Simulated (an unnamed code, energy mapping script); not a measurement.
# EuCd2Sb2: energy mapping under PBE+U (6 eV)

Wanted: the magnetic order of EuCd2Sb2, its couplings and an estimate of its ordering temperature, by PBE+U (6 eV).

Main program and level: unnamed code; PBE with U = 6 eV on Eu f, ortho-atomic projectors; plane waves, U on orthogonalised atomic orbitals unless named otherwise, collinear spin, no spin–orbit coupling.

Most raw output is cut from this account.

### 1. The starting structure

Symmetry: P-3m1, No. 164, trigonal system. The conventional cell has a = 4.744 Å, b = 4.744 Å, c = 7.705 Å, α = 90.00°, β = 90.00°, γ = 120.00°. Eu has 6 Sb at 3.33 Å nearest. Nearest to Cd lie 4 Sb at 2.89 to 3.00 Å. Sb has 4 Cd at 2.89 to 3.00 Å and 3 Eu at 3.33 Å nearest. Farther neighbours are not listed.

The cell comes from a database of computed structures, and need not be the one that the compound takes in experiment.

The U corrects the self-interaction that lets semilocal functionals spread d and f electrons too far. Its value here is typed, not computed.

### 2. Probe run

One run in the crystal's own cell, under PBE with U = 5.4 eV on Eu f, ortho-atomic projectors, shows which elements keep a moment. Transition or f elements with 0.3 μB or more enter the spin model; moments induced on other atoms do not.

The input, input.yaml:

```yaml
crystal:
  lattice:
    - [4.743921585, 0.0, 0.0]
    - [-2.371960792, 4.108356606, 0.0]
    - [0.0, 0.0, 7.70451817]
  atoms:
    - { symbol: Eu, position: [0.0, 0.0, 0.0], spin: 7.0 }
    - { symbol: Cd, position: [0.666666667, 0.333333333, 0.36530419] }
    - { symbol: Cd, position: [0.333333333, 0.666666667, 0.63469581] }
    - { symbol: Sb, position: [0.666666667, 0.333333333, 0.75441209] }
    - { symbol: Sb, position: [0.333333333, 0.666666667, 0.24558791] }
magnetization:
  spin_polarized: true
kpoints:
  mp_grid: { grid: [7, 7, 4] }
hamiltonian:
  xc: pbe
  hubbard:
    sites: [{ species: Eu, l: f, u_eff: 5.4 }]
    projectors: ortho-atomic
scf:
  occupations: { method: fermi_dirac, width: 0.1 }
output:
  eigenvalues: true
```

Started as:

```console
$ dft run input.yaml --threads 4 --pin off --max-ram 8192MiB --backend cpu --events-out ev --progress --plain --runs-dir out
```

Run time: 19 s. Hardware: 4 threads of Arm Neoverse V2, shared host; peak memory 0.74 GiB; 70 s of CPU time.

Spin moment in the sphere by atom:

```csv
atom,spin moment in the sphere (μB)
Eu1,6.95
Cd2,-0.01
Cd3,-0.01
Sb4,-0.02
Sb5,-0.02
```

The run ends ferromagnetic; Eu carries the moments.

### 3. Seed run in the crystal's own cell

A corrected shell can settle in several orbital fillings. One parallel run, with an occupation width a fifth wider than the orders use, therefore is to supply the occupation matrices. All orders start from them.

Changes to input.yaml since step 2:

```diff
@@ -18,6 +18,6 @@
   hubbard:
-    sites: [{ species: Eu, l: f, u_eff: 5.4 }]
+    sites: [{ species: Eu, l: f, u_eff: 6.0 }]
     projectors: ortho-atomic
 scf:
-  occupations: { method: fermi_dirac, width: 0.1 }
+  occupations: { method: fermi_dirac, width: 0.12 }
 output:
```

Elapsed: 21 s, on 4 threads; peak memory 0.74 GiB; 78 s of CPU time.

This step gave:

* final state: ferromagnetic
* electrons in the corrected shells: 6.975 e
* largest moment: 6.954 μB

### 4. Parallel start in cell A (10 atoms)

The parallel order is the zero of energy for this cell and mesh.

The input, input.yaml:

```yaml
crystal:
  lattice:
    - [-4.743921585, 0.0, 0.0]
    - [1.0e-09, 8.216713212, 0.0]
    - [2.371960792, -4.108356606, -7.70451817]
  atoms:
    - { symbol: Eu, position: [0.0, 0.0, 0.0], spin: 7.0 }
    - { symbol: Eu, position: [0.5, 0.5, 0.0], spin: 7.0 }
    - { symbol: Cd, position: [0.317347904, 0.984014572, 0.63469581] }
    - { symbol: Cd, position: [0.817347905, 0.484014572, 0.63469581] }
    - { symbol: Cd, position: [0.682652096, 0.015985429, 0.36530419] }
    - { symbol: Cd, position: [0.182652095, 0.515985428, 0.36530419] }
    - { symbol: Sb, position: [0.122793954, 0.789460622, 0.24558791] }
    - { symbol: Sb, position: [0.622793955, 0.289460622, 0.24558791] }
    - { symbol: Sb, position: [0.877206045, 0.210539378, 0.75441209] }
    - { symbol: Sb, position: [0.377206045, 0.710539378, 0.75441209] }
magnetization:
  spin_polarized: true
kpoints:
  mp_grid: { grid: [7, 4, 7] }
hamiltonian:
  xc: pbe
  hubbard:
    sites:
      - { species: Eu, l: f, u_eff: 6.0 }
      - { site: 0, l: f, u_eff: 6.0, starting_ns: [{ spin: up, occupation_matrix: eu1_major }, { spin: down, occupation_matrix: eu1_minor }] }
      - { site: 1, l: f, u_eff: 6.0, starting_ns: [{ spin: up, occupation_matrix: eu1_major }, { spin: down, occupation_matrix: eu1_minor }] }
    projectors: ortho-atomic
    occupation_matrices:
      eu1_major:
        matrix:
          - [0.996, 0.0, 0.0, 0.0, 0.0, 0.0, 0.001]
          - [0.0, 0.995, 0.0, 0.0, -0.001, 0.0, 0.0]
          - [0.0, 0.0, 0.995, -0.001, 0.0, 0.0, 0.0]
          - [0.0, 0.0, -0.001, 0.994, 0.0, 0.0, 0.0]
          - [0.0, -0.001, 0.0, 0.0, 0.994, 0.0, 0.0]
          - [0.0, 0.0, 0.0, 0.0, 0.0, 0.996, 0.0]
          - [0.001, 0.0, 0.0, 0.0, 0.0, 0.0, 0.995]
      eu1_minor:
        matrix:
          - [0.001, 0.0, 0.0, 0.0, 0.0, 0.0, 0.0]
          - [0.0, 0.001, 0.0, 0.0, 0.0, 0.0, 0.0]
          - [0.0, 0.0, 0.001, 0.0, 0.0, 0.0, 0.0]
          - [0.0, 0.0, 0.0, 0.002, 0.0, 0.0, 0.0]
          - [0.0, 0.0, 0.0, 0.0, 0.002, 0.0, 0.0]
          - [0.0, 0.0, 0.0, 0.0, 0.0, 0.001, 0.0]
          - [0.0, 0.0, 0.0, 0.0, 0.0, 0.0, 0.001]
scf:
  occupations: { method: fermi_dirac, width: 0.1 }
output:
  eigenvalues: true
  write_density: true
  write_potential: true
  elf: true
  volumetric_format: npy
```

Wall time 2.1 min (4 threads); peak memory 3.3 GiB; 8.2 min of CPU time.

Spin moment in the sphere by atom:

```csv
atom,spin moment in the sphere (μB)
Eu1,6.95
Eu2,6.95
Cd3,-0.01
Cd4,-0.01
Cd5,-0.01
Cd6,-0.01
Sb7,-0.02
Sb8,-0.02
Sb9,-0.02
Sb10,-0.02
```

The run ends ferromagnetic.

Spin density in the ac plane at fractional y = 0.500, with atoms of Eu and Cd within 0.2 Å of it.

Values in e/Å³, 24 rows by 14 columns, each cell a mean:
```
 0  0  0  0  0  2  8  9  3  0  0  0  0  0
 0  0  0  0  0  1  2  1  0  0  0  0  0  0
 0  0  0  0  0  0  0  0  0  0  0  0  0  0
 0  0  0  0  0  0  0  0  0  0  0  0  0  0
 0  0  0  0  0  0  0  0  0  0  0  0  0  0
 0  0  0  0  0  0  0  0  0  0  0  0  0  0
 0  0  0  0  0  0  0  0  0  0  0  0  0  0
 0  0  0  0  0  0  0  0  0  0  0  0  0  0
 0  0  0  0  0  0  0  0  0  0  0  0  0  0
 0  0  0  0  0  0  0  0  0  0  0  0  0  0
 0  0  0  0  0  0  0  0  0  0  0  0  0  0
 0  0  0  0  0  0  0  0  0  0  0  0  0  0
 0  0  0  0  0  0  0  0  0  0  0  0  0  0
 0  0  0  0  0  0  0  0  0  0  0  0  0  0
 0  0  0  0  0  0  0  0  0  0  0  0  0  0
 0  0  0  0  0  0  0  0  0  0  0  0  0  0
 0  0  0  0  0  0  0  0  0  0  0  0  0  0
 0  0  0  0  0  0  0  0  0  0  0  0  0  0
 0  0  0  0  0  0  0  0  0  0  0  0  0  0
 0  0  0  0  0  0  0  0  0  0  0  0  0  0
 0  0  0  0  0  0  0  0  0  0  0  0  0  0
 0  0  0  0  0  0  0  1  0  0  0  0  0  0
 0  0  0  0  0  0  2  5  3  1  0  0  0  0
 0  0  0  0  0  2  9 15  7  1  0  0  0  0
```
Columns run along a (4.7 Å), rows up along c (9.0 Å). Atoms in or near the plane, at fractional coordinates: Eu at (0.50, 0.00), Cd at (0.82, 0.63), Cd at (0.18, 0.37).

ELF in the ac plane at fractional y = 0.500, with atoms of Eu and Cd within 0.2 Å of it. It is the smooth field of the valence electrons, not physical close to the nuclei.

Values, 24 rows by 14 columns, each cell a mean:
```
0.12 0.08 0.06 0.25 0.67 0.75 0.44 0.37 0.71 0.70 0.31 0.06 0.07 0.12
0.15 0.08 0.05 0.19 0.57 0.75 0.77 0.76 0.69 0.41 0.10 0.06 0.11 0.16
0.18 0.10 0.05 0.08 0.29 0.49 0.56 0.48 0.28 0.10 0.05 0.11 0.18 0.20
0.19 0.14 0.08 0.05 0.08 0.12 0.14 0.10 0.06 0.06 0.11 0.17 0.20 0.21
0.19 0.18 0.16 0.14 0.13 0.13 0.13 0.13 0.14 0.16 0.18 0.19 0.19 0.19
0.19 0.20 0.24 0.30 0.35 0.36 0.35 0.31 0.25 0.20 0.19 0.22 0.25 0.23
0.24 0.20 0.28 0.42 0.48 0.49 0.47 0.37 0.24 0.20 0.30 0.42 0.45 0.38
0.29 0.20 0.31 0.46 0.50 0.50 0.47 0.32 0.21 0.28 0.50 0.69 0.69 0.51
0.26 0.21 0.34 0.46 0.49 0.48 0.42 0.26 0.21 0.38 0.63 0.84 0.75 0.50
0.19 0.23 0.35 0.42 0.43 0.42 0.34 0.21 0.20 0.36 0.55 0.63 0.54 0.36
0.18 0.23 0.28 0.30 0.30 0.29 0.26 0.19 0.17 0.25 0.35 0.37 0.30 0.20
0.17 0.18 0.18 0.18 0.18 0.18 0.18 0.17 0.17 0.17 0.18 0.18 0.17 0.17
0.17 0.18 0.23 0.26 0.23 0.18 0.16 0.19 0.22 0.23 0.23 0.23 0.22 0.20
0.20 0.33 0.46 0.50 0.41 0.26 0.17 0.24 0.34 0.38 0.38 0.36 0.29 0.20
0.31 0.54 0.74 0.74 0.52 0.30 0.19 0.30 0.42 0.47 0.47 0.42 0.29 0.19
0.39 0.63 0.82 0.73 0.47 0.26 0.21 0.37 0.48 0.50 0.49 0.42 0.27 0.20
0.35 0.51 0.57 0.49 0.32 0.20 0.26 0.42 0.49 0.50 0.48 0.39 0.25 0.20
0.24 0.32 0.33 0.27 0.20 0.21 0.29 0.40 0.44 0.44 0.41 0.32 0.23 0.19
0.19 0.20 0.20 0.19 0.19 0.19 0.21 0.23 0.24 0.24 0.22 0.21 0.20 0.19
0.20 0.20 0.20 0.18 0.13 0.09 0.07 0.08 0.09 0.08 0.07 0.09 0.13 0.18
0.20 0.21 0.18 0.11 0.06 0.08 0.18 0.30 0.32 0.24 0.10 0.05 0.08 0.15
0.18 0.17 0.12 0.05 0.11 0.35 0.61 0.72 0.72 0.61 0.31 0.07 0.06 0.12
0.14 0.12 0.07 0.07 0.37 0.69 0.74 0.61 0.72 0.75 0.49 0.12 0.05 0.10
0.12 0.09 0.05 0.18 0.61 0.75 0.35 0.05 0.51 0.76 0.49 0.11 0.06 0.10
```
Columns run along a (4.7 Å), rows up along c (9.0 Å). Atoms in or near the plane, at fractional coordinates: Eu at (0.50, 0.00), Cd at (0.82, 0.63), Cd at (0.18, 0.37).

### 5. Run 2 (compensated +−; cell A, 10 atoms)

This order reverses 4 of the 6 neighbours at 4.74 Å, counted for an average magnetic atom.

Changes to input.yaml since step 4:

```diff
@@ -7,3 +7,3 @@
     - { symbol: Eu, position: [0.0, 0.0, 0.0], spin: 7.0 }
-    - { symbol: Eu, position: [0.5, 0.5, 0.0], spin: 7.0 }
+    - { symbol: Eu, position: [0.5, 0.5, 0.0], spin: -7.0 }
     - { symbol: Cd, position: [0.317347904, 0.984014572, 0.63469581] }
@@ -26,3 +26,3 @@
       - { site: 0, l: f, u_eff: 6.0, starting_ns: [{ spin: up, occupation_matrix: eu1_major }, { spin: down, occupation_matrix: eu1_minor }] }
-      - { site: 1, l: f, u_eff: 6.0, starting_ns: [{ spin: up, occupation_matrix: eu1_major }, { spin: down, occupation_matrix: eu1_minor }] }
+      - { site: 1, l: f, u_eff: 6.0, starting_ns: [{ spin: up, occupation_matrix: eu1_minor }, { spin: down, occupation_matrix: eu1_major }] }
     projectors: ortho-atomic
```

It took 1.8 min on 4 threads; peak memory 3.3 GiB; 7.2 min of CPU time.

Spin moment in the sphere by atom:

```csv
atom,spin moment in the sphere (μB)
Eu1,6.96
Eu2,-6.96
Cd3,0.00
Cd4,0.00
Cd5,0.00
Cd6,0.00
Sb7,0.01
Sb8,-0.01
Sb9,0.01
Sb10,-0.01
```

The run ends antiferromagnetic, 0.61 meV a magnetic atom above the parallel order of its cell (energies taken at zero occupation width, not the printed F).

Spin density in the ac plane at fractional y = 0.500, with atoms of Eu and Cd within 0.2 Å of it.

Values in e/Å³, 24 rows by 14 columns, each cell a mean:
```
  0   0   0   0   0  -2  -8  -9  -3   0   0   0   0   0
  0   0   0   0   0  -1  -2  -1   0   0   0   0   0   0
  0   0   0   0   0   0   0   0   0   0   0   0   0   0
  0   0   0   0   0   0   0   0   0   0   0   0   0   0
  0   0   0   0   0   0   0   0   0   0   0   0   0   0
  0   0   0   0   0   0   0   0   0   0   0   0   0   0
  0   0   0   0   0   0   0   0   0   0   0   0   0   0
  0   0   0   0   0   0   0   0   0   0   0   0   0   0
  0   0   0   0   0   0   0   0   0   0   0   0   0   0
  0   0   0   0   0   0   0   0   0   0   0   0   0   0
  0   0   0   0   0   0   0   0   0   0   0   0   0   0
  0   0   0   0   0   0   0   0   0   0   0   0   0   0
  0   0   0   0   0   0   0   0   0   0   0   0   0   0
  0   0   0   0   0   0   0   0   0   0   0   0   0   0
  0   0   0   0   0   0   0   0   0   0   0   0   0   0
  0   0   0   0   0   0   0   0   0   0   0   0   0   0
  0   0   0   0   0   0   0   0   0   0   0   0   0   0
  0   0   0   0   0   0   0   0   0   0   0   0   0   0
  0   0   0   0   0   0   0   0   0   0   0   0   0   0
  0   0   0   0   0   0   0   0   0   0   0   0   0   0
  0   0   0   0   0   0   0   0   0   0   0   0   0   0
  0   0   0   0   0   0   0  -1   0   0   0   0   0   0
  0   0   0   0   0   0  -2  -5  -3  -1   0   0   0   0
  0   0   0   0   0  -2  -9 -15  -7  -1   0   0   0   0
```
Columns run along a (4.7 Å), rows up along c (9.0 Å). Atoms in or near the plane, at fractional coordinates: Eu at (0.50, 0.00), Cd at (0.82, 0.63), Cd at (0.18, 0.37).

ELF in the ac plane at fractional y = 0.500, with atoms of Eu and Cd within 0.2 Å of it. It is the smooth field of the valence electrons, not physical close to the nuclei.

Ten even steps from '_' (0.05) to '@' (0.84), each cell a mean:
```
______::##%%====%%%%--______
..____..**%%@@@@%%==______..
..______--++**++::______....
....________..________....::
............................
....::----==----::....::::::
::..::==++++++==::..--==++==
--..--++++++++--..::++%%%%++
::::--++++++==::::==##@@%%++
..::--======--::..--**##**--
..::::------::....::--==--..
............................
....::::::......::::::::::..
..--++++==::..::--====----..
--**%%%%++--..--==++++==--..
==##@@%%++::::==++++++==::..
--++**++--..::==++++++==::..
::----::..::--====++==--::..
............::::::::::::....
..........______________....
..::..______..----::______..
....______--##%%%%##--______
..______==%%%%##%%%%++______
______..##%%--__++%%++______
```
Columns run along a (4.7 Å), rows up along c (9.0 Å). Atoms in or near the plane, at fractional coordinates: Eu at (0.50, 0.00), Cd at (0.82, 0.63), Cd at (0.18, 0.37).

### 6. The same order with other settings

The input is changed once more, to see how this run answers a poor choice.

Changes to input.yaml since step 5:

```diff
@@ -49,7 +49,5 @@
   occupations: { method: fermi_dirac, width: 0.1 }
+  mixing: { algorithm: anderson, beta: 0.005, ndim: 1 }
+  max_iter: 60
 output:
   eigenvalues: true
-  write_density: true
-  write_potential: true
-  elf: true
-  volumetric_format: npy
```

It took 3.9 min on 4 threads; peak memory 3.3 GiB.

The run stopped without converging, so none of its numbers is a property of the system.

The program's message: “Error: did not converge after 60 iterations: onsite_residual = 4.35e1 (threshold 1.00e-7), under the density mixer `anderson`; raise `scf.max_iter`, which need not help a stalled SCF, or adjust the mi …”

The fault put into the input: mixing far too weak (scf.mixing).

### 7. Run 3 (parallel; cell B, 15 atoms)

The parallel order again, as the reference for this cell.

The input, input.yaml:

```yaml
crystal:
  lattice:
    - [-4.743921585, 0.0, 0.0]
    - [2.371960792, -4.108356606, -7.70451817]
    - [-1.0e-09, -8.216713212, 7.70451817]
  atoms:
    - { symbol: Eu, position: [0.333333333, 0.666666667, 0.666666667], spin: 7.0 }
    - { symbol: Eu, position: [0.666666667, 0.333333333, 0.333333333], spin: 7.0 }
    - { symbol: Eu, position: [0.0, 0.0, 0.0], spin: 7.0 }
    - { symbol: Cd, position: [0.656009714, 0.312019429, 0.677323619] }
    - { symbol: Cd, position: [0.989343047, 0.978686096, 0.343990286] }
    - { symbol: Cd, position: [0.322676381, 0.645352762, 0.010656952] }
    - { symbol: Cd, position: [0.010656953, 0.021313904, 0.656009714] }
    - { symbol: Cd, position: [0.343990286, 0.687980571, 0.322676381] }
    - { symbol: Cd, position: [0.677323619, 0.354647238, 0.989343048] }
    - { symbol: Sb, position: [0.526307081, 0.052614162, 0.807026252] }
    - { symbol: Sb, position: [0.859640414, 0.719280829, 0.473692919] }
    - { symbol: Sb, position: [0.192973747, 0.385947496, 0.140359586] }
    - { symbol: Sb, position: [0.140359586, 0.280719171, 0.526307081] }
    - { symbol: Sb, position: [0.473692919, 0.947385838, 0.192973748] }
    - { symbol: Sb, position: [0.807026253, 0.614052504, 0.859640414] }
magnetization:
  spin_polarized: true
kpoints:
  mp_grid: { grid: [7, 7, 3] }
hamiltonian:
  xc: pbe
  hubbard:
    sites:
      - { species: Eu, l: f, u_eff: 6.0 }
      - { site: 0, l: f, u_eff: 6.0, starting_ns: [{ spin: up, occupation_matrix: eu1_major }, { spin: down, occupation_matrix: eu1_minor }] }
      - { site: 1, l: f, u_eff: 6.0, starting_ns: [{ spin: up, occupation_matrix: eu1_major }, { spin: down, occupation_matrix: eu1_minor }] }
      - { site: 2, l: f, u_eff: 6.0, starting_ns: [{ spin: up, occupation_matrix: eu1_major }, { spin: down, occupation_matrix: eu1_minor }] }
    projectors: ortho-atomic
    occupation_matrices:
      eu1_major:
        matrix:
          - [0.996, 0.0, 0.0, 0.0, 0.0, 0.0, 0.001]
          - [0.0, 0.995, 0.0, 0.0, -0.001, 0.0, 0.0]
          - [0.0, 0.0, 0.995, -0.001, 0.0, 0.0, 0.0]
          - [0.0, 0.0, -0.001, 0.994, 0.0, 0.0, 0.0]
          - [0.0, -0.001, 0.0, 0.0, 0.994, 0.0, 0.0]
          - [0.0, 0.0, 0.0, 0.0, 0.0, 0.996, 0.0]
          - [0.001, 0.0, 0.0, 0.0, 0.0, 0.0, 0.995]
      eu1_minor:
        matrix:
          - [0.001, 0.0, 0.0, 0.0, 0.0, 0.0, 0.0]
          - [0.0, 0.001, 0.0, 0.0, 0.0, 0.0, 0.0]
          - [0.0, 0.0, 0.001, 0.0, 0.0, 0.0, 0.0]
          - [0.0, 0.0, 0.0, 0.002, 0.0, 0.0, 0.0]
          - [0.0, 0.0, 0.0, 0.0, 0.002, 0.0, 0.0]
          - [0.0, 0.0, 0.0, 0.0, 0.0, 0.001, 0.0]
          - [0.0, 0.0, 0.0, 0.0, 0.0, 0.0, 0.001]
scf:
  occupations: { method: fermi_dirac, width: 0.1 }
output:
  eigenvalues: true
```

Wall time 4.1 min (4 threads); peak memory 5.7 GiB.

The run ends ferromagnetic. For each magnetic atom its energy differs from the parallel run of the first cell by -0.76 meV, an error that one common reference would have brought in.

### 8. Order 4: uncompensated ++−, cell B of 15 atoms

This order reverses 2.67 of the 6 neighbours at 4.74 Å, counted for an average magnetic atom.

Changes to input.yaml since step 7:

```diff
@@ -8,3 +8,3 @@
     - { symbol: Eu, position: [0.666666667, 0.333333333, 0.333333333], spin: 7.0 }
-    - { symbol: Eu, position: [0.0, 0.0, 0.0], spin: 7.0 }
+    - { symbol: Eu, position: [0.0, 0.0, 0.0], spin: -7.0 }
     - { symbol: Cd, position: [0.656009714, 0.312019429, 0.677323619] }
@@ -32,3 +32,3 @@
       - { site: 1, l: f, u_eff: 6.0, starting_ns: [{ spin: up, occupation_matrix: eu1_major }, { spin: down, occupation_matrix: eu1_minor }] }
-      - { site: 2, l: f, u_eff: 6.0, starting_ns: [{ spin: up, occupation_matrix: eu1_major }, { spin: down, occupation_matrix: eu1_minor }] }
+      - { site: 2, l: f, u_eff: 6.0, starting_ns: [{ spin: up, occupation_matrix: eu1_minor }, { spin: down, occupation_matrix: eu1_major }] }
     projectors: ortho-atomic
```

It took 3.6 min on 4 threads; peak memory 5.7 GiB; 14 min of CPU time.

The run ends ferrimagnetic, 0.11 meV a magnetic atom below the parallel order of its cell (energies taken at zero occupation width, not the printed F).

(Continued in part 2 of 2.)

[Logs and program files are shortened in this print: banners, set-up blocks, solver, clock and traceback lines can be left out without a mark of their own.]

[Logs are printed without paths, hosts, clocks, repeated set-up lines and the standing remarks that a program may print on its own settings, such as how far it seeks lower states.]

[Hosts, paths, dates, database ids (printed as entryN), source tags and the programs' standing remarks are cut or masked in the printed files.]

[Where a cell is said to come from a database of computed structures, the database is the Materials Project.]
